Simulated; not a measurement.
# Effective band structure of NbGa3, part 2 of 2

Wanted: the spectral function A(k,E) of NbGa3 along the parent's path.

DFT, LDA, plane-wave PAW, default files, scalar-relativistic.

So far: The structure; Effective bands.

## Step 2: Effective bands (continued)

Shapes are the site's partial DOS without matrix elements, which overweights lines from ligand s bands. The intensity by emission energy less the core level's binding energy, zero at the Fermi level; read off at these points; values in % of the unpolarised maximum:

| emission energy less the core level's binding energy (eV) | Nb L-beta2 | Ga K-beta valence | Ga K-beta valence, E along x | Ga K-beta valence, E along y | Ga K-beta valence, E along z | Ga L3-N1 |
| --- | --- | --- | --- | --- | --- | --- |
| -17.0 | 1.37 | 2.55 | 2.57 | 2.57 | 2.50 | 1.99 |
| -16.0 | 2.25 | 3.96 | 4.00 | 4.00 | 3.88 | 4.07 |
| -15.0 | 2.75 | 5.00 | 5.05 | 5.05 | 4.90 | 5.71 |
| -14.0 | 2.22 | 4.88 | 4.93 | 4.93 | 4.78 | 4.72 |
| -13.0 | 2.18 | 5.96 | 6.03 | 6.03 | 5.83 | 7.20 |
| -12.0 | 2.67 | 9.37 | 9.49 | 9.49 | 9.14 | 18.3 |
| -11.0 | 3.80 | 16.2 | 16.5 | 16.5 | 15.7 | 41.2 |
| -10.0 | 6.03 | 25.1 | 25.7 | 25.7 | 23.9 | 61.2 |
| -9.0 | 9.90 | 33.3 | 33.9 | 33.9 | 32.1 | 75.8 |
| -8.0 | 15.1 | 39.1 | 38.5 | 38.5 | 40.2 | 85.8 |
| -7.0 | 20.0 | 42.1 | 41.1 | 41.1 | 44.2 | 83.9 |
| -6.0 | 26.4 | 47.2 | 46.8 | 46.8 | 48.0 | 99.7 |
| -5.0 | 34.1 | 55.4 | 55.3 | 55.3 | 55.6 | 83.3 |
| -4.0 | 49.1 | 74.3 | 73.8 | 73.8 | 75.2 | 56.5 |
| -3.0 | 76.7 | 95.1 | 95.4 | 95.4 | 94.7 | 43.3 |
| -2.5 | 91.8 | 99.9 | 101 | 101 | 97.8 | 38.5 |
| -2.0 | 99.7 | 94.9 | 96.3 | 96.3 | 92.1 | 31.4 |
| -1.9 | 99.9 | 92.7 | 94.1 | 94.1 | 89.7 | 29.8 |
| -1.0 | 83.8 | 61.6 | 64.1 | 64.1 | 56.2 | 15.4 |
| 0.0 | 46.6 | 30.2 | 32.4 | 32.4 | 25.5 | 6.65 |
| 1.0 | 19.7 | 14.8 | 15.6 | 15.6 | 12.9 | 3.13 |

Window up to 7.2 eV. Shell moments, by row:

| element | shell | occupied states an atom | centre of occupied part (eV) | rms width of occupied part (eV) | centre up to the window's top (eV) | rms width up to the window's top (eV) |
| --- | --- | --- | --- | --- | --- | --- |
| Nb | 5s | 0.4243 | -7.706 | 3.317 | -0.6292 | 6.413 |
| Nb | 5p* | 0.1798 | -5.078 | 3.514 | 3.41 | 4.032 |
| Nb | 4d | 4.629 | -2.875 | 2.399 | -0.1466 | 3.367 |
| Ga | 4s | 1.038 | -6.867 | 2.688 | -2.529 | 5.503 |
| Ga | 4p | 1.904 | -4.465 | 2.977 | 0.121 | 5.008 |
| Ga | 3d | 9.98 | -15.2 | 0.7111 | -15.17 | 1.018 |

Shapes are the site's partial DOS without matrix elements, which overweights lines from ligand s bands. Emission peaks, by row:

| line | energy (eV) | height (%) |
| --- | --- | --- |
| Nb L-beta2 | -1.9 | 100 |
| Ga K-beta valence | -2.5 | 100 |
| Ga K-beta valence, E along x | -2.45 | 101.1 |
| Ga K-beta valence, E along y | -2.45 | 101.1 |
| Ga K-beta valence, E along z | -2.55 | 97.9 |
| Ga L3-N1 | -15.25 | 5.881 |
| Ga L3-N1 | -7.95 | 85.88 |
| Ga L3-N1 | -5.9 | 100 |

Recipe: projected DOS times atomic cross section and asymmetry factor (unpolarised light, 45° from the beam), occupied states only, Fermi edge at 300 K, a Lorentzian width of 0.05 eV growing by 0.03 eV per eV of binding energy, and a resolution of 0.6 eV. Curves are cut 10 eV under the photon energy, above any shell that the free atom's threshold puts out of reach, or at the lower edge of the window: 11.2 eV at 21.2 eV, 17.1 eV at 100 eV, 17.1 eV at 1486.7 eV and 17.1 eV at 9251.7 eV. A star in tables and legends marks shells that hold the states left over by the projection (0.1 % of the filled ones), a stand-in for orbitals that the files don't project on. Matrix elements of the solid and inelastic losses aren't modelled, nor non-dipole terms, which matter above 3 keV.

Share of each shell in the spectrum's area (%), by photon energy:

| shell | 21.2 eV | 100 eV | 1486.7 eV | 9251.7 eV |
| --- | --- | --- | --- | --- |
| Nb 5s | 0.0 | 0.0 | 0.1 | 2.2 |
| Nb 4d | 93.4 | 0.5 | 5.9 | 6.2 |
| Ga 4s | 0.1 | 0.4 | 3.1 | 37.1 |
| Ga 4p | 6.4 | 0.2 | 2.3 | 8.5 |
| Ga 3d | 0.0 | 98.9 | 88.6 | 45.8 |

Cross sections used, in Mb an electron:

| shell | 21.2 eV | 100 eV | 1486.7 eV | 9251.7 eV |
| --- | --- | --- | --- | --- |
| Nb 5s | 0.024 | 0.014 | 2.0e-4 | 5.1e-6 |
| Nb 4d | 5.1 | 0.023 | 6.5e-4 | 1.1e-6 |
| Ga 4s | 0.0091 | 0.038 | 5.8e-4 | 1.2e-5 |
| Ga 4p | 0.35 | 0.0097 | 2.1e-4 | 1.3e-6 |
| Ga 3d | - | 0.81 | 0.0015 | 1.2e-6 |

States with weight above 0.08 nearest the zero at Γ of the zone, within the window kept, -9.0 to 2.9 eV (levels that the program groups as degenerate share a row):

| E (eV) | weight, total |
| --- | --- |
| -2.67 | 0.10 |
| -2.34 | 0.15 |
| 0.37 | 0.26 |
| 1.69 | 0.13 |

States with weight above 0.08 nearest the zero at X of the zone, within the window kept, -9.0 to 2.9 eV (levels that the program groups as degenerate share a row):

| E (eV) | weight, total |
| --- | --- |
| -3.56 | 0.49 |
| -1.73 | 0.65 |
| -0.93 | 0.37 |
| 0.02 | 0.15 |
| 0.06 | 0.48 |
| 0.41 | 0.16 |

States with weight above 0.08 nearest the zero at U of the zone, within the window kept, -9.0 to 2.9 eV (levels that the program groups as degenerate share a row):

| E (eV) | weight, total |
| --- | --- |
| -5.02 | 0.22 |
| -2.64 | 0.60 |
| -2.21 | 0.60 |
| -1.60 | 0.25 |
| -0.89 | 0.14 |
| 0.44 | 0.36 |
| 1.88 | 0.26 |
| 2.03 | 0.39 |
| 2.61 | 0.37 |

States with weight above 0.08 nearest the zero at K of the zone, within the window kept, -9.0 to 2.9 eV (levels that the program groups as degenerate share a row):

| E (eV) | weight, total |
| --- | --- |
| -4.86 | 0.48 |
| -4.41 | 0.29 |
| -3.14 | 0.09 |
| -2.66 | 0.67 |
| -1.75 | 0.46 |
| 1.39 | 0.43 |
| 1.99 | 0.16 |
| 2.13 | 0.28 |
| 2.63 | 0.16 |
| 2.76 | 0.36 |

At this lattice the functional leaves a pressure of -5.5 GPa, which narrows the bands against the functional's own equilibrium. At the Fermi level the DOS is 0.68 states/eV a cell, and on the broadened curves Nb 4d holds 82 % of the total there.

## Step 3: What came out

```
least gap of the main run, on its meshes and path                                                       : under 0.05 eV or none
weight of the stored levels near the edges (6 eV each way at most) held by levels of under half a state : 77 %, in 7.7 levels a point
strongest listed peak within 13 eV of the zero, at 1486.7 eV                                            : 2.2 eV binding, mostly Nb 4d
strongest listed peak within 13 eV of the zero, at 21.2 eV                                              : 2.2 eV binding, mostly Nb 4d
Nb 4d centre of the filled part                                                                         : -2.87 eV (4.6 states an atom)
```

In NbGa3, 0 % of the unfolded weight of the stored levels near the edges (6 eV each way at most) lies in levels of weight 0.8 or more, which follow one band of the small cell, and 77 % in levels under 0.5; close or degenerate levels can share a band's weight without a visible splitting, and the cell has no clear gap on its mesh. At 21.2 eV the valence spectrum has its highest listed peak within 10.8 eV at 2.2 eV (Nb 4d). At 1486.7 eV the valence spectrum has its highest listed peaks within 13 eV at 2.2 eV (Nb 4d), 5.9 eV (mixed, Ga 4s leading) and 8.0 eV (mixed, Ga 4s leading), and the deeper Ga 3d line at 15.2 eV is higher still (without the spin–orbit splitting that a measurement shows). The shell named is the one with most of the intensity, cross sections included, not always the one with most states there. In the main run, from 1486.7 eV towards hard X-rays the Ga 4s share grows by 34 points, as its cross section falls more slowly with photon energy than those of the shells it gains on. Semilocal functionals put filled localised shells such as Ga 3d too near the top of the filled states. The small cell is a construct: the lattice that results if the sites told apart by the superstructure are taken as alike. No such crystal need exist. Point labels of the unfolded spectra are those of the small cell's ideal zone; band tables of other cells use their own zones, and a strained cell shifts the points a little. In an ordered cell, fractional weights come from the new period, which folds the small cell's bands onto each other and mixes them.

The run (SCF, states at listed k-points, bands and DOS, LDA, NbGa3, 4 atoms, k-mesh 12×12×12, cutoff 420 eV, dense mesh 18×18×18) took 19 s on 4 threads of Intel Xeon Platinum 8259CL at 2.50GHz (Skylake/Cascade Lake), shared host.

[Logs are printed without paths, hosts, clocks, repeated set-up lines and the standing remarks that a program may print on its own settings, such as how far it seeks lower states.]

[Hosts, paths, dates, database ids (printed as entryN), source tags and the programs' standing remarks are cut or masked in the printed files.]

[Maps of the electrostatic potential energy from the program leave out the sawtooth potential of an applied field or a dipole correction, so their vacuum need not be flat; work functions include it.]
